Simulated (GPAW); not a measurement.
# Near-edge structure at the Zn K edge of TiZnO3 (R-3), part 3 of 3

Aim: the near-edge shape at the Zn K edge of TiZnO3 (R-3), and what the core hole does to it.

GPAW 26.7.0; X-ray absorption from dipole matrix elements to empty bands, plane-wave PAW LDA.

So far. Step 5 (Spectrum with FCH, Zn atom 1): The hole costs E(hole) − E(ground) = 9664.95 eV, and the lowest empty level of the hole cell on the spectrum's mesh lies at 7.23 eV, which puts the zero at 9672.18 eV. One term is added: -30.82 eV, since the hole is spin-paired here and a spin-polarised one costs that much less in the free atom (computed apart). The photon energy is then 9641.36 eV. The tabulated edge of the element is 9659 eV.

**8. Spectrum with FCH, Zn atom 1**

This attempt departs from the first core-hole run: k mesh of the field to 1×1×1.

xas.py

```python
import numpy as np
from ase import Atoms
from ase.parallel import parprint, paropen
from gpaw import GPAW, PW, FermiDirac, Mixer, MixerDif, setup_paths
from gpaw.test import gen
setup_paths.insert(0, '.')
gen('Zn', name='fch1s', xcname='LDA', corehole=(1, 0, 1), write_xml=True)
from gpaw.mpi import world
world.barrier()

atoms = Atoms('Zn2Ti2O6',
    cell=[[-5.12920026, 0, 0],
     [2.56460013, -4.44201773, 0],
     [2.56460013, 1.48067258, 4.69462364]],
    scaled_positions=[[0.721352, 0.360676, 0.082028],
     [0.278648, 0.639324, 0.917972],
     [0.291204, 0.145602, 0.436806],
     [0.708796, 0.854398, 0.563194],
     [0.487272, 0.0505, 0.263732],
     [0.82696, 0.77646, 0.263732],
     [0.213232, 0.436772, 0.263732],
     [0.17304, 0.22354, 0.736268],
     [0.512728, 0.9495, 0.736268],
     [0.786768, 0.563228, 0.736268]],
    pbc=True)
atoms.calc = calc = GPAW(legacy_gpaw=True, mode=PW(500, force_complex_dtype=True), xc='LDA', setups={0: 'fch1s'},
    kpts={'size': (1, 1, 1), 'gamma': True}, occupations=FermiDirac(0.02),
    charge=0, mixer=Mixer(0.1, 5, 50), maxiter=150,
    convergence={'density': 0.0001, 'eigenstates': 1e-6}, txt='scf.txt')
energy = atoms.get_potential_energy() + calc.get_reference_energy()
ef = calc.get_fermi_level()
out = dict(energy=energy, fermi=ef, forces=atoms.get_forces().tolist())
parprint(f'all-electron energy {energy:.4f} eV, Fermi level {ef:.4f} eV')
ev = np.array([[calc.get_eigenvalues(k, s) for k in range(len(calc.get_ibz_k_points()))] for s in range(calc.get_number_of_spins())])
out['homo'], out['lumo'], out['counts'] = ev[ev < ef].max(), ev[ev > ef].min(), sorted(set((ev < ef).sum((0, 2)).tolist()))
out['filled'] = (ev[:, 0] < ef).sum(1).tolist()

from ase.units import Ha
from gpaw.xas import dipole_matrix_elements
nb = int(calc.get_number_of_electrons() / 2) + 77
top, nb = nb, nb + 8 + nb // 12
nscf = calc.fixed_density(kpts={'size': (3, 3, 3), 'gamma': True}, nbands=nb,
    convergence={'bands': top, 'eigenstates': 5e-3}, maxiter=60, txt='nscf.txt')
cell = atoms.cell.array
ops = [cell.T @ U.T @ np.linalg.inv(cell.T) for U in nscf.wfs.kd.symmetry.op_scc]
filled = [42]  # bands filled in the ground state, by spin
E = np.arange(-6, 34, 0.1)
fwhm = np.interp(E, [4, 25], [1.67, 3.5])
Y, X, zero, highest = 0, 0, 1e9, 1e9
for spin in range(nscf.get_number_of_spins()):
    wfs = nscf.wfs
    mine = wfs.bd.get_slice()  # this rank's bands
    A = dipole_matrix_elements(wfs.setups[0])
    eps = np.zeros((wfs.kd.nibzkpts, nb))
    d = np.zeros((3, A.shape[1], wfs.kd.nibzkpts, nb), complex)
    for kpt in wfs.kpt_u:
        if kpt.s == spin and 0 in kpt.P_ani:
            eps[kpt.k, mine] = kpt.eps_n * Ha
            d[:, :, kpt.k, mine] = (kpt.weight * wfs.nspins / 2) ** 0.5 * np.inner(A, kpt.P_ani[0])
    world.sum(eps)
    world.sum(d)
    T = np.einsum('amkn,bmkn->abkn', d, d.conj()).real
    T = sum(np.einsum('ai,ijkn,bj->abkn', R, T, R) for R in ops) / len(ops)
    empty = np.ones_like(eps, bool) & (np.arange(nb) >= filled[spin])
    zero, highest = min(zero, eps[empty].min()), min(highest, eps[:, top - 1].min())
    lines = [(eps, T, empty)] if spin == 0 else lines + [(eps, T, empty)]
for eps, T, empty in lines:
    f = np.einsum('aakn->akn', T).reshape(3, -1)
    x = eps.ravel() - zero
    w = np.interp(x, E, fwhm) / 2.35482
    g = np.exp(-0.5 * ((E[:, None] - x) / w) ** 2) / (w * (2 * np.pi) ** 0.5)
    Y = Y + (f * empty.ravel()) @ g.T
    X = X + (f * ~empty.ravel()) @ g.T
out.update(E=E.round(2).tolist(), xas=Y.tolist(), xes=X.tolist(), zero=zero, valid=highest - zero, nk=len(eps), nb=nb)
for i in range(0, len(E), 10):
    parprint(f'{E[i]:7.2f}', *(f'{v:10.3e}' for v in Y[:, i]))
import json
with paropen('out.json', 'w') as f:
    json.dump(out, f)
```

On the command line:

```
> OMP_NUM_THREADS=1 mpirun -n 4 gpaw python xas.py
```

Numbers of over 12 decimals in the logs are rounded to 6 here.

Output:

```text
Input parameters:
  convergence: {density: 0.0001,
                eigenstates: 1e-06}
  kpts: {gamma: True,
         size: (1, 1, 1)}
  maxiter: 150
  mixer: {backend: pulay,
          beta: 0.1,
          method: separate,
          nmaxold: 5,
          weight: 50}
  mode: {ecut: 500.0,
         force_complex_dtype: True,
         name: pw}
  occupations: {fixmagmom: False,
                name: fermi-dirac,
[...]
4s:      -0.603317    -0.603615
4p:      -0.343743    -0.343956
3d:      -1.035193    -1.035651
*f:                   -0.018332
-------------------------------
all-electron energy -146502.3914 eV, Fermi level 5.6705 eV
  -6.00  5.796e-25  5.797e-25  4.880e-25
  -5.00  3.495e-20  3.496e-20  3.005e-20
  -4.00  2.988e-16  2.989e-16  2.630e-16
  -3.00  3.764e-13  3.764e-13  3.374e-13
[...]
32.00  1.200e-07  1.200e-07  1.489e-07
  33.00  1.242e-07  1.242e-07  1.739e-07
[key lines of the parts left out:]
Converged after 16 iterations.
Dipole moment: (-0.978862, -0.058608, -0.723498) |e|*Ang
Free energy:    -90.915617
Fermi level: 5.67052
```

Run time: 22 s. Hardware: 4 MPI ranks of Intel Xeon 6975P-C (Granite Rapids), shared host; peak memory 0.3 GiB; 88 s of CPU time.

The run finished. A setting was moved off its sound value on purpose, so it serves as a test and not as the result.

The fault put into the input: the field is made at the zone centre alone.

This run also has another mesh (3×3×3 against 5×5×5), so the 5 % r.m.s. difference can't be laid on the changed setting alone. The highest intensity below 24 eV goes from 6.8 eV (3.02) to 6.6 eV (3.02).

```csv
E (eV),first run,this run
-2.0,0.00,0.00
-0.5,0.04,0.05
1.0,0.21,0.21
2.5,0.23,0.25
4.0,0.30,0.35
5.5,1.55,1.75
7.0,2.99,2.93
8.5,1.77,1.72
10.0,1.25,1.16
11.5,1.08,1.12
13.0,1.07,1.04
14.5,0.88,0.85
16.0,0.67,0.69
17.5,0.57,0.58
19.0,0.57,0.53
20.5,0.57,0.57
22.0,0.56,0.59
23.5,0.52,0.52
25.0,0.51,0.50
26.5,0.58,0.57
28.0,0.60,0.60
29.5,0.58,0.57
31.0,0.60,0.61
```

**9. With and without the hole**

Both curves are counted from their own zero, so only the shift of weight within the empty states shows.

```csv
E (eV),no hole,FCH
-2.0,0.00,0.00
-1.0,0.01,0.01
0.0,0.09,0.10
1.0,0.14,0.21
2.0,0.11,0.18
3.0,0.16,0.29
4.0,0.11,0.30
5.0,0.23,0.86
6.0,0.79,2.33
7.0,1.42,2.99
8.0,1.84,2.13
9.0,2.08,1.59
10.0,1.90,1.25
11.0,1.45,1.05
12.0,1.44,1.12
13.0,1.51,1.07
14.0,1.45,0.95
15.0,1.31,0.81
16.0,1.08,0.67
17.0,0.88,0.59
18.0,0.79,0.57
19.0,0.76,0.57
20.0,0.74,0.57
21.0,0.72,0.57
22.0,0.68,0.56
23.0,0.63,0.53
24.0,0.60,0.51
25.0,0.61,0.51
26.0,0.66,0.56
27.0,0.72,0.60
28.0,0.74,0.60
29.0,0.72,0.58
30.0,0.69,0.58
31.0,0.69,0.60
32.0,0.73,0.66
```

With each curve scaled to its own mean, the area from −2 to 6 eV with the hole is 3.0 against 1.2, and the centre of weight from −1 to 20 eV moves by -1.7 eV: the hole pulls the absorber's empty states down.

**10. What came out**

```yaml
absorber_and_edge: Zn K, atom 1 of the ground-state input (counted from 1)
surroundings: 3 O at 2.05 Å and 3 O at 2.26 Å (distorted octahedral, site symmetry 3)
highest_intensity_below_24_ev: 6.8 eV above the zero, height 3.02
photon_energy_of_the_zero_with_the_added_terms: 9641.4 eV (raw 9672.2 eV; LDA puts this hole about 19 eV below PBE, itself good to a few eV)
```

In words: The Zn K edge of atom 1, with 3 O at 2.05 Å and 3 O at 2.26 Å (distorted octahedral, site symmetry 3), has its highest intensity of the first 24 eV at 6.8 eV above the zero, near 9648 eV in photon energy (LDA puts this hole about 19 eV below PBE, itself good to a few eV), 3.0 times the mean level of the first 20 eV (Gaussian full width 1.67 eV up to 4 eV, rising linearly to 3.5 eV at 25 eV). With each curve scaled to its own mean, the area from −2 to 6 eV with the hole is 3.0 against 1.2, and the centre of weight from −1 to 20 eV moves by -1.7 eV: the hole pulls the absorber's empty states down. The neutral-cell energy lies +0.2 eV from the charged-cell zero, a gap made of the charged-cell error and of where the added electron settles. At the Zn K edge of atom 1 polarisation matters most near 5.6 eV, where the curves differ by 1.7 on this scale. The script folds with a Gaussian, whereas the core hole's own line is a Lorentzian, so the onset is too steep and the first peak too high. The holes are only 5.1 Å apart, so the shape is probably not converged with cell size; no larger cell was run here. The mesh is coarse (0.33 Å⁻¹ between points), so small maxima may be mesh ripples. The structure is a computed Materials Project entry and may be a hypothetical form.

[Banner, clock and machine lines of the logs are left out without a mark of their own.]

[Logs are printed without paths, hosts, clocks, repeated set-up lines and the standing remarks that a program may print on its own settings, such as how far it seeks lower states.]

[Hosts, paths, dates, database ids (printed as entryN), source tags and the programs' standing remarks are cut or masked in the printed files.]

[Lists of maxima count a maximum above −3 eV only where it reaches 4 % of the highest in the window and stands out from its surroundings by 2 % of it (1.5 % where it reaches 55 %); shoulders and weaker maxima are passed over, and of the rest the first, up to two pre-edge ones and the few strongest are named.]
